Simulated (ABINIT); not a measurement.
# Beyond one shot: SiC (Moissanite), part 3 of 3

Wanted: G0W0 and self-consistent gaps of SiC (Moissanite), with the cost of the cycles.

ABINIT 10.8.3; LDA and many-body steps on it, plane waves. Known limits of the many-body steps: not at the basis limit; coarse k mesh.

So far. Step 11 (QSGW, cycle 3): Against the cycle before, the gap moves by +0.085 eV.

## (14) QSGW, cycle 4

This step: QSGW on LDA, plane waves, norm-conserving pseudopotentials.

Contents of run.abi:

```
acell 3*1.0 Angstrom
rprim 
  3.075999999976 0.000000000005 0.000000000000
  -1.537999999993 2.663894142018 0.000000000000
  0.000000000000 0.000000000000 5.048000000000
ntypat 2
znucl 14 6
natom 4
typat 1 1 2 2
xred 
  0.333333333333 0.666666666667 0.000000000000
  0.666666666667 0.333333333333 0.500000000000
  0.333333333333 0.666666666667 0.385000000000
  0.666666666667 0.333333333333 0.885000000000
pp_dirpath "pseudos"
pseudos "Si.upf, C.upf"
ecut 37
ngkpt 3 3 2
nshiftk 1
shiftk 0 0 0
kptopt 1
chksymbreak 0
istwfk *1
occopt 1
irdwfk 1
optdriver 4
nband 39
gwcalctyp 28
ecutsigx 37
symsigma 0
nkptgw 6
kptgw 
  0.0000000000 0.0000000000 0.0000000000
  0.3333333333 0.0000000000 0.0000000000
  0.3333333333 0.3333333333 0.0000000000
  0.0000000000 0.0000000000 0.5000000000
  0.3333333333 0.0000000000 0.5000000000
  0.3333333333 0.3333333333 0.5000000000
bdgw 
  1 16
  1 16
  1 16
  1 16
  1 16
  1 16
ecuteps 4
irdscr 1
ppmodel 1
irdqps 1
rhoqpmix 0.3
indata_prefix "in"
outdata_prefix "out"
tmpdata_prefix "tmp"
```

The run is started by

```
OMP_NUM_THREADS=1 mpirun -n 4 abinit run.abi > log
```

Numbers of over 12 decimals in the logs are rounded to 6 here.

What it wrote:

```text
.Version 10.8.3 of ABINIT. v10.8.2 released Aug 2026.

 Symmetries : space group P6_3 m c (#186); Bravais hP (primitive hexag.)
[... echo of the input left out ...]
== DATASET  1 ==================================================================
-   mpi_nproc: 4, omp_nthreads: 1 (-1 if OMP is not activated)

--- !DatasetInfo
iteration_state: {dtset: 1, }
dimensions: {natom: 4, nkpt: 6, mband: 39, nsppol: 1, nspinor: 1, nspden: 1, mpw: 3018, }
cutoff_energies: {ecut:  37.0, pawecutdg:  -1.0, }
[...]
.  kptgw no:  4; Maximum DeltaE = (  -0.041  -0.012) for band index:  2
.  kptgw no:  5; Maximum DeltaE = (  -0.064   0.010) for band index:  2
.  kptgw no:  6; Maximum DeltaE = (   0.028  -0.014) for band index:  1

== END DATASET(S) ==============================================================
================================================================================

 -outvars: echo values of variables after computation  --------
           etotal      0.0000000000E+00
            nband          39
             nkpt           6
          spgroup         186
 [... the other variables as echoed above ...]

 Calculation completed.
```

Wall time 8.3 s (4 MPI ranks of Arm Neoverse V2, shared host); peak memory 0.63 GiB.

Numbers from this step:

```
quasiparticle gap on the mesh                         : 3.120 eV
gap of the density functional on the mesh             : 2.222 eV
k of the valence top                                  : 0, 0, 0
k of the conduction bottom                            : 0.3333, 0.3333, 0
least direct quasiparticle gap on the computed points : 5.634 eV
```

Against the cycle before, the gap moves by +0.045 eV.

## (15) Screening, 3×3×2 mesh, 39 bands, screening to 108.8 eV

This step: RPA screening on LDA, plane waves, norm-conserving pseudopotentials.

Contents of run.abi:

```
acell 3*1.0 Angstrom
rprim 
  3.075999999976 0.000000000005 0.000000000000
  -1.537999999993 2.663894142018 0.000000000000
  0.000000000000 0.000000000000 5.048000000000
ntypat 2
znucl 14 6
natom 4
typat 1 1 2 2
xred 
  0.333333333333 0.666666666667 0.000000000000
  0.666666666667 0.333333333333 0.500000000000
  0.333333333333 0.666666666667 0.385000000000
  0.666666666667 0.333333333333 0.885000000000
pp_dirpath "pseudos"
pseudos "Si.upf, C.upf"
ecut 37
ngkpt 3 3 2
nshiftk 1
shiftk 0 0 0
kptopt 1
chksymbreak 0
istwfk *1
occopt 1
irdwfk 1
optdriver 3
nband 39
ecuteps 4
inclvkb 2
awtr 1
symchi 1
gwcalctyp 28
mbpt_sciss 1.366 eV
nqptdm 1
qptdm 
  0 0 0
indata_prefix "in"
outdata_prefix "out"
tmpdata_prefix "tmp"
```

What it wrote:

```text
.Version 10.8.3 of ABINIT. v10.8.2 released Aug 2026.

 Symmetries : space group P6_3 m c (#186); Bravais hP (primitive hexag.)
[... echo of the input left out ...]
== DATASET  1 ==================================================================
-   mpi_nproc: 4, omp_nthreads: 1 (-1 if OMP is not activated)

--- !DatasetInfo
iteration_state: {dtset: 1, }
dimensions: {natom: 4, nkpt: 6, mband: 39, nsppol: 1, nspinor: 1, nspden: 1, mpw: 3018, }
cutoff_energies: {ecut:  37.0, pawecutdg:  -1.0, }
[...]
[... chi0 elements left out ...]
 For q-point:  0.000010 0.000020 0.000030
  dielectric constant =   7.5825
  dielectric constant without local fields =   8.2031

  Average fulfillment of the sum rule on Im[epsilon] for q-point    1 :     59.54  [%]
[... wings left out ...]
== END DATASET(S) ==============================================================
================================================================================

 -outvars: echo values of variables after computation  --------
           etotal      0.0000000000E+00
            nband          39
             nkpt           6
          spgroup         186
 [... the other variables as echoed above ...]

 Calculation completed.
```

Wall time 2.4 s (4 MPI ranks); peak memory 0.11 GiB.

Numbers from this step:

- ε∞ with local fields, on this mesh, along the program's q direction: 7.582
- the same without local fields: 8.203
- plasma frequency: 23.09 eV
- plane waves in the screening matrix: 111

This screening uses the functional's bands under a rigid shift, the mean opening of the cycle before.

## (16) Screening, 3×3×2 mesh, 39 bands, screening to 108.8 eV

This step: RPA screening on LDA from quasiparticle energies and orbitals, plane waves, norm-conserving pseudopotentials.

Edit run.abi of step 15 so:

```diff
@@ -31,7 +31,11 @@
 symchi 1
+irdqps 1
 gwcalctyp 28
-mbpt_sciss 1.366 eV
-nqptdm 1
+nqptdm 5
 qptdm 
-  0 0 0
+  0.3333333333 0.0000000000 0.0000000000
+  0.3333333333 0.3333333333 0.0000000000
+  0.0000000000 0.0000000000 0.5000000000
+  0.3333333333 0.0000000000 0.5000000000
+  0.3333333333 0.3333333333 0.5000000000
 indata_prefix "in"
```

Contents of mrgscr.stdin:

```
2
merged
q0_SCR
out_SCR
1
```

The run is started by

```
OMP_NUM_THREADS=1 mpirun -n 4 abinit run.abi > log; mrgscr < mrgscr.stdin
```

What it wrote:

```text
.Version 10.8.3 of ABINIT. v10.8.2 released Aug 2026.

 Symmetries : space group P6_3 m c (#186); Bravais hP (primitive hexag.)
[... echo of the input left out ...]
== DATASET  1 ==================================================================
-   mpi_nproc: 4, omp_nthreads: 1 (-1 if OMP is not activated)

--- !DatasetInfo
iteration_state: {dtset: 1, }
dimensions: {natom: 4, nkpt: 6, mband: 39, nsppol: 1, nspinor: 1, nspden: 1, mpw: 3018, }
cutoff_energies: {ecut:  37.0, pawecutdg:  -1.0, }
[...]
q-point number  1        q = ( 0.333333, 0.000000, 0.000000) [r.l.u.]
--------------------------------------------------------------------------------
[... chi0 elements left out ...]
  Average fulfillment of the sum rule on Im[epsilon] for q-point    2 :     72.34  [%]

--------------------------------------------------------------------------------
  q-point number  2        q = ( 0.333333, 0.333333, 0.000000) [r.l.u.]
--------------------------------------------------------------------------------
[... chi0 elements left out ...]
  Average fulfillment of the sum rule on Im[epsilon] for q-point    3 :     66.36  [%]

 [... 3 further q-points ...]
```

It took 2.4 s on 4 MPI ranks; peak memory 0.1 GiB; 9.1 s of CPU time.

This step gave:

```yaml
plasma_frequency: 23.09 eV
plane_waves_in_the_screening_matrix: 111
```

This screening reads the quasiparticle levels of the cycle before.

## (17) QSGW, cycle 5

This step: QSGW on LDA, plane waves, norm-conserving pseudopotentials.

Edit run.abi of step 16 so:

```diff
@@ -25,12 +25,10 @@
 irdwfk 1
-optdriver 3
+optdriver 4
 nband 39
-ecuteps 4
-inclvkb 2
-awtr 1
-symchi 1
-irdqps 1
 gwcalctyp 28
-nqptdm 5
-qptdm 
+ecutsigx 37
+symsigma 0
+nkptgw 6
+kptgw 
+  0.0000000000 0.0000000000 0.0000000000
   0.3333333333 0.0000000000 0.0000000000
@@ -40,2 +38,14 @@
   0.3333333333 0.3333333333 0.5000000000
+bdgw 
+  1 16
+  1 16
+  1 16
+  1 16
+  1 16
+  1 16
+ecuteps 4
+irdscr 1
+ppmodel 1
+irdqps 1
+rhoqpmix 0.3
 indata_prefix "in"
```

The run is started by

```
OMP_NUM_THREADS=1 mpirun -n 4 abinit run.abi > log
```

What it wrote:

```text
.Version 10.8.3 of ABINIT. v10.8.2 released Aug 2026.

 Symmetries : space group P6_3 m c (#186); Bravais hP (primitive hexag.)
[... echo of the input left out ...]
== DATASET  1 ==================================================================
-   mpi_nproc: 4, omp_nthreads: 1 (-1 if OMP is not activated)

--- !DatasetInfo
iteration_state: {dtset: 1, }
dimensions: {natom: 4, nkpt: 6, mband: 39, nsppol: 1, nspinor: 1, nspden: 1, mpw: 3018, }
cutoff_energies: {ecut:  37.0, pawecutdg:  -1.0, }
[...]
.  kptgw no:  4; Maximum DeltaE = (  -0.028   0.018) for band index:  1
.  kptgw no:  5; Maximum DeltaE = (  -0.028   0.013) for band index:  2
.  kptgw no:  6; Maximum DeltaE = (  -0.039  -0.007) for band index:  1

== END DATASET(S) ==============================================================
================================================================================

 -outvars: echo values of variables after computation  --------
           etotal      0.0000000000E+00
            nband          39
             nkpt           6
          spgroup         186
 [... the other variables as echoed above ...]

 Calculation completed.
```

It took 8.3 s on 4 MPI ranks; peak memory 0.63 GiB; 33 s of CPU time.

Numbers from this step:

```
quasiparticle gap on the mesh                         : 3.135 eV
gap of the density functional on the mesh             : 2.222 eV
k of the valence top                                  : 0, 0, 0
k of the conduction bottom                            : 0.3333, 0.3333, 0
least direct quasiparticle gap on the computed points : 5.649 eV
```

Against the cycle before, the gap moves by +0.015 eV.

## (18) Screening, 3×3×2 mesh, 39 bands, screening to 108.8 eV

This step: RPA screening on LDA, plane waves, norm-conserving pseudopotentials.

Contents of run.abi:

```
acell 3*1.0 Angstrom
rprim 
  3.075999999976 0.000000000005 0.000000000000
  -1.537999999993 2.663894142018 0.000000000000
  0.000000000000 0.000000000000 5.048000000000
ntypat 2
znucl 14 6
natom 4
typat 1 1 2 2
xred 
  0.333333333333 0.666666666667 0.000000000000
  0.666666666667 0.333333333333 0.500000000000
  0.333333333333 0.666666666667 0.385000000000
  0.666666666667 0.333333333333 0.885000000000
pp_dirpath "pseudos"
pseudos "Si.upf, C.upf"
ecut 37
ngkpt 3 3 2
nshiftk 1
shiftk 0 0 0
kptopt 1
chksymbreak 0
istwfk *1
occopt 1
irdwfk 1
optdriver 3
nband 39
ecuteps 4
inclvkb 2
awtr 1
symchi 1
gwcalctyp 28
mbpt_sciss 1.381 eV
nqptdm 1
qptdm 
  0 0 0
indata_prefix "in"
outdata_prefix "out"
tmpdata_prefix "tmp"
```

What it wrote:

```text
.Version 10.8.3 of ABINIT. v10.8.2 released Aug 2026.

 Symmetries : space group P6_3 m c (#186); Bravais hP (primitive hexag.)
[... echo of the input left out ...]
== DATASET  1 ==================================================================
-   mpi_nproc: 4, omp_nthreads: 1 (-1 if OMP is not activated)

--- !DatasetInfo
iteration_state: {dtset: 1, }
dimensions: {natom: 4, nkpt: 6, mband: 39, nsppol: 1, nspinor: 1, nspden: 1, mpw: 3018, }
cutoff_energies: {ecut:  37.0, pawecutdg:  -1.0, }
[...]
[... chi0 elements left out ...]
 For q-point:  0.000010 0.000020 0.000030
  dielectric constant =   7.5714
  dielectric constant without local fields =   8.1902

  Average fulfillment of the sum rule on Im[epsilon] for q-point    1 :     59.59  [%]
[... wings left out ...]
== END DATASET(S) ==============================================================
================================================================================

 -outvars: echo values of variables after computation  --------
           etotal      0.0000000000E+00
            nband          39
             nkpt           6
          spgroup         186
 [... the other variables as echoed above ...]

 Calculation completed.
```

Elapsed: 2.4 s, on 4 MPI ranks; peak memory 0.11 GiB; 9.1 s of CPU time.

Numbers from this step:

```yaml
eps_infinity_with_local_fields_on_this_mesh_along_the_program_s_q_direction: 7.571
the_same_without_local_fields: 8.190
plasma_frequency: 23.09 eV
plane_waves_in_the_screening_matrix: 111
```

This screening uses the functional's bands under a rigid shift, the mean opening of the cycle before.

## (19) Screening, 3×3×2 mesh, 39 bands, screening to 108.8 eV

This step: RPA screening on LDA from quasiparticle energies and orbitals, plane waves, norm-conserving pseudopotentials.

Edit run.abi of step 18 so:

```diff
@@ -31,7 +31,11 @@
 symchi 1
+irdqps 1
 gwcalctyp 28
-mbpt_sciss 1.381 eV
-nqptdm 1
+nqptdm 5
 qptdm 
-  0 0 0
+  0.3333333333 0.0000000000 0.0000000000
+  0.3333333333 0.3333333333 0.0000000000
+  0.0000000000 0.0000000000 0.5000000000
+  0.3333333333 0.0000000000 0.5000000000
+  0.3333333333 0.3333333333 0.5000000000
 indata_prefix "in"
```

mrgscr.stdin is that of step 16.

The run is started by

```
OMP_NUM_THREADS=1 mpirun -n 4 abinit run.abi > log; mrgscr < mrgscr.stdin
```

What it wrote:

```text
.Version 10.8.3 of ABINIT. v10.8.2 released Aug 2026.

 Symmetries : space group P6_3 m c (#186); Bravais hP (primitive hexag.)
[... echo of the input left out ...]
== DATASET  1 ==================================================================
-   mpi_nproc: 4, omp_nthreads: 1 (-1 if OMP is not activated)

--- !DatasetInfo
iteration_state: {dtset: 1, }
dimensions: {natom: 4, nkpt: 6, mband: 39, nsppol: 1, nspinor: 1, nspden: 1, mpw: 3018, }
cutoff_energies: {ecut:  37.0, pawecutdg:  -1.0, }
[...]
q-point number  1        q = ( 0.333333, 0.000000, 0.000000) [r.l.u.]
--------------------------------------------------------------------------------
[... chi0 elements left out ...]
  Average fulfillment of the sum rule on Im[epsilon] for q-point    2 :     72.36  [%]

--------------------------------------------------------------------------------
  q-point number  2        q = ( 0.333333, 0.333333, 0.000000) [r.l.u.]
--------------------------------------------------------------------------------
[... chi0 elements left out ...]
  Average fulfillment of the sum rule on Im[epsilon] for q-point    3 :     66.38  [%]

 [... 3 further q-points ...]
```

Run time: 2.3 s. Hardware: 4 MPI ranks; peak memory 0.09 GiB; 9.1 s of CPU time.

Numbers from this step:

```yaml
plasma_frequency: 23.09 eV
plane_waves_in_the_screening_matrix: 111
```

This screening reads the quasiparticle levels of the cycle before.

## (20) QSGW, cycle 6

This step: QSGW on LDA, plane waves, norm-conserving pseudopotentials.

Edit run.abi of step 19 so:

```diff
@@ -25,12 +25,10 @@
 irdwfk 1
-optdriver 3
+optdriver 4
 nband 39
-ecuteps 4
-inclvkb 2
-awtr 1
-symchi 1
-irdqps 1
 gwcalctyp 28
-nqptdm 5
-qptdm 
+ecutsigx 37
+symsigma 0
+nkptgw 6
+kptgw 
+  0.0000000000 0.0000000000 0.0000000000
   0.3333333333 0.0000000000 0.0000000000
@@ -40,2 +38,14 @@
   0.3333333333 0.3333333333 0.5000000000
+bdgw 
+  1 16
+  1 16
+  1 16
+  1 16
+  1 16
+  1 16
+ecuteps 4
+irdscr 1
+ppmodel 1
+irdqps 1
+rhoqpmix 0.3
 indata_prefix "in"
```

The run is started by

```
OMP_NUM_THREADS=1 mpirun -n 4 abinit run.abi > log
```

What it wrote:

```text
.Version 10.8.3 of ABINIT. v10.8.2 released Aug 2026.

 Symmetries : space group P6_3 m c (#186); Bravais hP (primitive hexag.)
[... echo of the input left out ...]
== DATASET  1 ==================================================================
-   mpi_nproc: 4, omp_nthreads: 1 (-1 if OMP is not activated)

--- !DatasetInfo
iteration_state: {dtset: 1, }
dimensions: {natom: 4, nkpt: 6, mband: 39, nsppol: 1, nspinor: 1, nspden: 1, mpw: 3018, }
cutoff_energies: {ecut:  37.0, pawecutdg:  -1.0, }
[...]
.  kptgw no:  4; Maximum DeltaE = (   0.035   0.002) for band index:  1
.  kptgw no:  5; Maximum DeltaE = (   0.005   0.018) for band index:  1
.  kptgw no:  6; Maximum DeltaE = (  -0.015   0.007) for band index:  2

== END DATASET(S) ==============================================================
================================================================================

 -outvars: echo values of variables after computation  --------
           etotal      0.0000000000E+00
            nband          39
             nkpt           6
          spgroup         186
 [... the other variables as echoed above ...]

 Calculation completed.
```

Elapsed: 8.2 s, on 4 MPI ranks; peak memory 0.63 GiB; 33 s of CPU time.

This step gave:

* quasiparticle gap on the mesh: 3.137 eV
* gap of the density functional on the mesh: 2.222 eV
* k of the valence top: 0, 0, 0
* k of the conduction bottom: 0.3333, 0.3333, 0
* least direct quasiparticle gap on the computed points: 5.652 eV

Against the cycle before, the gap moves by +0.002 eV.

## (21) The runs together

Times are wall times on 4 MPI ranks of Arm Neoverse V2, shared host, good to a factor of about two. A run's time includes the screening step that it read.

```
          run   mesh  bands  screening cutoff (eV)  DFT gap (eV)  gap on the mesh (eV)  direct (eV)  ε∞ used   time
         G0W0  3×3×2     39                  108.8         2.222                 2.785        5.240     8.79  5.5 s
QSGW, cycle 1  3×3×2     39                  108.8         2.222                 2.892        5.437     8.79   11 s
QSGW, cycle 2  3×3×2     39                  108.8         2.222                 2.990        5.517     7.72   13 s
QSGW, cycle 3  3×3×2     39                  108.8         2.222                 3.075        5.594     7.66   13 s
QSGW, cycle 4  3×3×2     39                  108.8         2.222                 3.120        5.634     7.61   13 s
QSGW, cycle 5  3×3×2     39                  108.8         2.222                 3.135        5.649     7.58   13 s
QSGW, cycle 6  3×3×2     39                  108.8         2.222                 3.137        5.652     7.57   13 s
```

## (22) Summary of results

```
G0W0          : 2.785 eV
QSGW, cycle 1 : 2.892 eV
QSGW, cycle 2 : 2.990 eV
QSGW, cycle 3 : 3.075 eV
QSGW, cycle 4 : 3.120 eV
QSGW, cycle 5 : 3.135 eV
QSGW, cycle 6 : 3.137 eV
known limits  : not at the basis limit; coarse k mesh
```

Only the bands that the input lists are updated; the others, empty or deep, keep the functional's energies or take a rigid shift. QSGW ends at 3.14 eV, +0.35 eV from G0W0, after 6 cycles that took 73 s beside the first screening; the last moved the gap by 0.002 eV. Against experiment, by QSGW, cycle 6: the gap of 3.14 eV lies −0.19 eV from the measured 3.33 eV (kind not stated, quoted 2020). These are gaps on the mesh, at modest bands and cutoff. The calculation has static nuclei and no excitons; a measured gap holds zero-point and thermal motion, which mostly lowers it. Bands and cutoff are finite, so the gap is not at the basis limit. The miss can reach some tenths of an eV and take either sign; the mesh is an error of its own. The 3×3×2 mesh is coarse for this cell, which bears on the long-range parts of exchange and screening. In the updated screening the q = 0 part is built from Kohn-Sham bands under a rigid shift, the other q from the quasiparticle levels.

[Paths, hosts, dates, memory and timing lines, banners, echoed tables and standing remarks are left out of the program output.]

[Logs are printed without paths, hosts, clocks, repeated set-up lines and the standing remarks that a program may print on its own settings, such as how far it seeks lower states.]

[Runs of the session that timed out or met a known fault of the program may be left out.]

[Hosts, paths, dates, database ids (printed as entryN), source tags and the programs' standing remarks are cut or masked in the printed files.]

[G0W0 gaps are taken among the corrected bands and points alone; a level outside them can change the order at an edge.]

[Where the unnamed code stands beside ABINIT at settings called matched, ABINIT's density can come from a denser mesh and the files from another edition; pairs whose starting gaps differed by over 0.03 eV were left out, so agreement reads better than it is.]
